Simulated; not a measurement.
# LaCoO3 (Pm-3m): phonons and vibrational spectra, part 2 of 2

The cell of LaCoO3 (Pm-3m) is at rest. What are its phonons? After the zone centre comes a 2×2×2 q mesh on a 12×12×12 k mesh.

DFT PBEsol, scalar-relativistic, plane waves, PAW; PAW set soft_1.

So far. Step 2 (Zone-centre response): Before it was imposed, the acoustic sum rule was missed by 3.9e-5 eV/Å². Small misses are needed for a sound result but don't prove that mesh and cutoff are converged. The lowest optical mode is real, 43.3 cm⁻¹.

## Step 3: The dispersion (continued)

Interpolated from a 2×2×2 q mesh, rough between the solved points. Phonon branches along the path, in cm⁻¹:

| point | branch 1 | branch 2 | branch 3 | branch 4 | branch 12 | branch 13 | branch 14 | branch 15 |
| --- | --- | --- | --- | --- | --- | --- | --- | --- |
| Γ | 0 | 0 | 0 | 43 | 185 | 578 | 578 | 578 |
| halfway | 70 | 70 | 98 | 98 | 275 | 574 | 574 | 616 |
| X | 86 | 86 | 131 | 131 | 353 | 572 | 572 | 656 |
| halfway | -154 | 84 | 99 | 116 | 357 | 568 | 607 | 664 |
| M | -197 | 68 | 68 | 81 | 382 | 564 | 632 | 684 |
| halfway | -124 | 81 | 110 | 112 | 306 | 571 | 602 | 628 |
| Γ | 0 | 0 | 0 | 43 | 185 | 578 | 578 | 578 |
| halfway | -146 | -50 | -50 | 109 | 301 | 599 | 599 | 640 |
| R | -223 | -223 | -223 | 115 | 359 | 627 | 627 | 710 |
| halfway | -178 | -104 | -84 | 98 | 333 | 597 | 610 | 672 |
| X | 86 | 86 | 131 | 131 | 353 | 572 | 572 | 656 |
| jump to R | -223 | -223 | -223 | 115 | 359 | 627 | 627 | 710 |
| halfway | -210 | -156 | -156 | 102 | 344 | 599 | 630 | 693 |
| M | -197 | 68 | 68 | 81 | 382 | 564 | 632 | 684 |

Tetrahedra on a 16×16×16 mesh, mean over bins of 10 cm-1. Interpolated from a 2×2×2 q mesh, rough between the solved points. Table of phonon density of states by wavenumber; read off at these points:

| wavenumber (cm⁻¹) | phonon density of states (1/cm⁻¹/cell) |
| --- | --- |
| -225 | 2.7e-4 |
| -195 | 0.0119 |
| -165 | 0.0103 |
| -125 | 0.00828 |
| -95 | 0.00649 |
| -65 | 0.0042 |
| -35 | 0.00316 |
| 5 | 0.00325 |
| 35 | 0.00412 |
| 65 | 0.0144 |
| 95 | 0.0662 |
| 115 | 0.0760 |
| 135 | 0.0381 |
| 165 | 0.0144 |
| 195 | 0.0195 |
| 225 | 0.0390 |
| 265 | 0.0352 |
| 295 | 0.0318 |
| 325 | 0.0339 |
| 355 | 0.0138 |
| 395 | 0 |
| 425 | 0 |
| 455 | 0 |
| 485 | 0 |
| 525 | 0 |
| 555 | 0 |
| 575 | 0.0572 |
| 585 | 0.0362 |
| 615 | 0.0273 |
| 655 | 0.0186 |
| 685 | 0.00938 |
| 715 | 0 |

The partial phonon density of states has structure finer than the step of the table below, so its rows give means over 50 cm⁻¹, whole bins alone (the curve runs from -232 to 740 cm⁻¹). Peaks (cm⁻¹: height): Co 318.5: 0.0221, 575.2: 0.0047; La 92.4: 0.0466; O -188.8: 0.0122, 147.4: 0.0217, 226.8: 0.0208, 342.9: 0.0152, 575.2: 0.0387, 660.7: 0.0174.

Phonopy on the run's constants, 15x15x15 mesh, Gaussian sigma 6.9 cm-1. Interpolated from a 2×2×2 q mesh, rough between the solved points. Table of partial phonon density of states by wavenumber; means over each step; values in 1/cm⁻¹/cell:

| wavenumber (cm⁻¹) | Co | La | O |
| --- | --- | --- | --- |
| -200 | 2.2e-6 | 1.8e-5 | 0.00826 |
| -150 | 1.0e-5 | 8.0e-5 | 0.00951 |
| -100 | 1.1e-5 | 1.5e-4 | 0.00704 |
| -50 | 2.0e-5 | 2.3e-4 | 0.00376 |
| 0 | 3.0e-5 | 1.3e-4 | 0.00114 |
| 50 | 4.3e-4 | 0.00441 | 0.00566 |
| 100 | 0.00118 | 0.0400 | 0.0140 |
| 150 | 0.00145 | 0.0101 | 0.0177 |
| 200 | 0.00762 | 0.00182 | 0.0147 |
| 250 | 0.0167 | 0.00156 | 0.0180 |
| 300 | 0.0205 | 0.00123 | 0.0121 |
| 350 | 0.00874 | 3.3e-4 | 0.0107 |
| 400 | 4.7e-6 | 4.6e-7 | 5.0e-4 |
| 450 | 0 | 0 | 0 |
| 500 | 0 | 0 | 0 |
| 550 | 0.00102 | 0 | 0.00768 |
| 600 | 0.00204 | 0 | 0.0292 |
| 650 | 2.2e-4 | 0 | 0.0154 |
| 700 | 3.0e-5 | 0 | 0.00450 |

Symmetry leaves 4 wavevectors to solve. The lowest mode among them, the acoustic zeros apart, lies at q = (-0.5, -0.5, -0.5) and is imaginary, 222.9i cm⁻¹, so the energy falls along it.

## Step 4: Isotope substitution

An isotope changes the mass and not the force constants, so no new electronic calculation is needed; the shifts show which modes move this element.

The same force constants with the mass of O changed from 15.999 to 17.999 u (phonopy, no LO-TO term). Both lists are sorted by frequency; levels can cross, so a row need not hold one and the same mode. Modes under 3 cm⁻¹ are left out. Isotope shifts, by row, the first 40 of 57 rows:

| q | rank | natural mass (cm⁻¹) | changed mass (cm⁻¹) |
| --- | --- | --- | --- |
| 0 0 0 | 4 | 43.33 | 40.85 |
| 0 0 0 | 5 | 43.33 | 40.85 |
| 0 0 0 | 6 | 43.33 | 40.85 |
| 0 0 0 | 7 | 126.3 | 122.2 |
| 0 0 0 | 8 | 126.3 | 122.2 |
| 0 0 0 | 9 | 126.3 | 122.2 |
| 0 0 0 | 10 | 185.1 | 181.6 |
| 0 0 0 | 11 | 185.1 | 181.6 |
| 0 0 0 | 12 | 185.1 | 181.6 |
| 0 0 0 | 13 | 577.5 | 547.6 |
| 0 0 0 | 14 | 577.5 | 547.6 |
| 0 0 0 | 15 | 577.5 | 547.6 |
| 0 0 -0.5 | 1 | 86.43 | 86.43 |
| 0 0 -0.5 | 2 | 86.43 | 86.43 |
| 0 0 -0.5 | 3 | 131.2 | 123.7 |
| 0 0 -0.5 | 4 | 131.2 | 123.7 |
| 0 0 -0.5 | 5 | 152.9 | 144.7 |
| 0 0 -0.5 | 6 | 152.9 | 144.7 |
| 0 0 -0.5 | 7 | 167.5 | 157.9 |
| 0 0 -0.5 | 8 | 177 | 177 |
| 0 0 -0.5 | 9 | 214.6 | 212.1 |
| 0 0 -0.5 | 10 | 214.6 | 212.1 |
| 0 0 -0.5 | 11 | 277.1 | 276 |
| 0 0 -0.5 | 12 | 353.3 | 334.4 |
| 0 0 -0.5 | 13 | 571.6 | 543 |
| 0 0 -0.5 | 14 | 571.6 | 543 |
| 0 0 -0.5 | 15 | 656.2 | 618.7 |
| 0 -0.5 -0.5 | 1 | -196.6 | -185.3 |
| 0 -0.5 -0.5 | 2 | 67.46 | 66.02 |
| 0 -0.5 -0.5 | 3 | 67.46 | 66.02 |
| 0 -0.5 -0.5 | 4 | 80.99 | 80.99 |
| 0 -0.5 -0.5 | 5 | 178.7 | 168.5 |
| 0 -0.5 -0.5 | 6 | 178.7 | 168.5 |
| 0 -0.5 -0.5 | 7 | 201.5 | 194.1 |
| 0 -0.5 -0.5 | 8 | 201.5 | 194.1 |
| 0 -0.5 -0.5 | 9 | 255.7 | 253.2 |
| 0 -0.5 -0.5 | 10 | 329.2 | 329.2 |
| 0 -0.5 -0.5 | 11 | 329.2 | 329.2 |
| 0 -0.5 -0.5 | 12 | 382.4 | 360.5 |
| 0 -0.5 -0.5 | 13 | 563.5 | 536.5 |

A mode of this element alone would shift by -5.72 %. The highest zone-centre frequency without the field goes from 577.5 to 547.6 cm⁻¹ (-5.2 %). The product of the frequency ratios over all optical modes at Γ is 0.610; the product rule, (m/m′)^(3k/2) (M′/M)^(3/2) with k = 3 such atoms and M the mass of the cell, gives 0.610.

## Step 5: Outcome

| Item | Value |
| --- | --- |
| space group (within 0.01 Å) | Pm-3m |
| volume per atom | 10.7 Å³ |
| electronic character | no gap on this mesh |
| highest optical mode at the zone centre (no LO-TO term) | 577 cm⁻¹ |
| lowest optical zone-centre mode | 43.3 cm⁻¹ |
| lowest mode on the q mesh (acoustic modes at Γ apart) | -223 cm⁻¹ |
| highest frequency on the path or at a solved wavevector | 710 cm⁻¹ |
| imaginary modes on the 2×2×2 q mesh | yes |

In words: Modes are clearly imaginary (beyond 10i cm⁻¹) at 2 of the 4 irreducible wavevectors, most at q = (-0.5, -0.5, -0.5) (222.9i cm⁻¹), so this structure is not a minimum of the energy. The optical modes at Γ span 43 to 577 cm⁻¹. The highest mode in this list at Γ, 577.5 cm⁻¹, is mostly motion of O (91 % of the kinetic energy). The q mesh stands for a supercell only 7.5 Å across, so branches between the solved wavevectors are rough. With no gap, or one that is small against the smearing, the frequencies hang on the k mesh and the smearing, most of all near Kohn anomalies. The phonon runs are without spin polarisation, although Co often carries a moment. Spin-orbit coupling is left out, which can matter for the heavy elements here. The PAW files were made for PBE and serve the other functionals too. These are harmonic frequencies at zero temperature: anharmonic shifts, linewidths and thermal expansion are left out.

Cost of the run (DFPT phonons, PBEsol, LaCoO3, 5 atoms, k-mesh 12×12×12, cutoff 420 eV, q-mesh 2×2×2): 9.3 min of wall time on 4 threads of Intel Xeon Platinum 8259CL at 2.50GHz (Skylake/Cascade Lake), shared host.

[Hosts, paths, dates, database ids (printed as entryN), source tags and the programs' standing remarks are cut or masked in the printed files.]
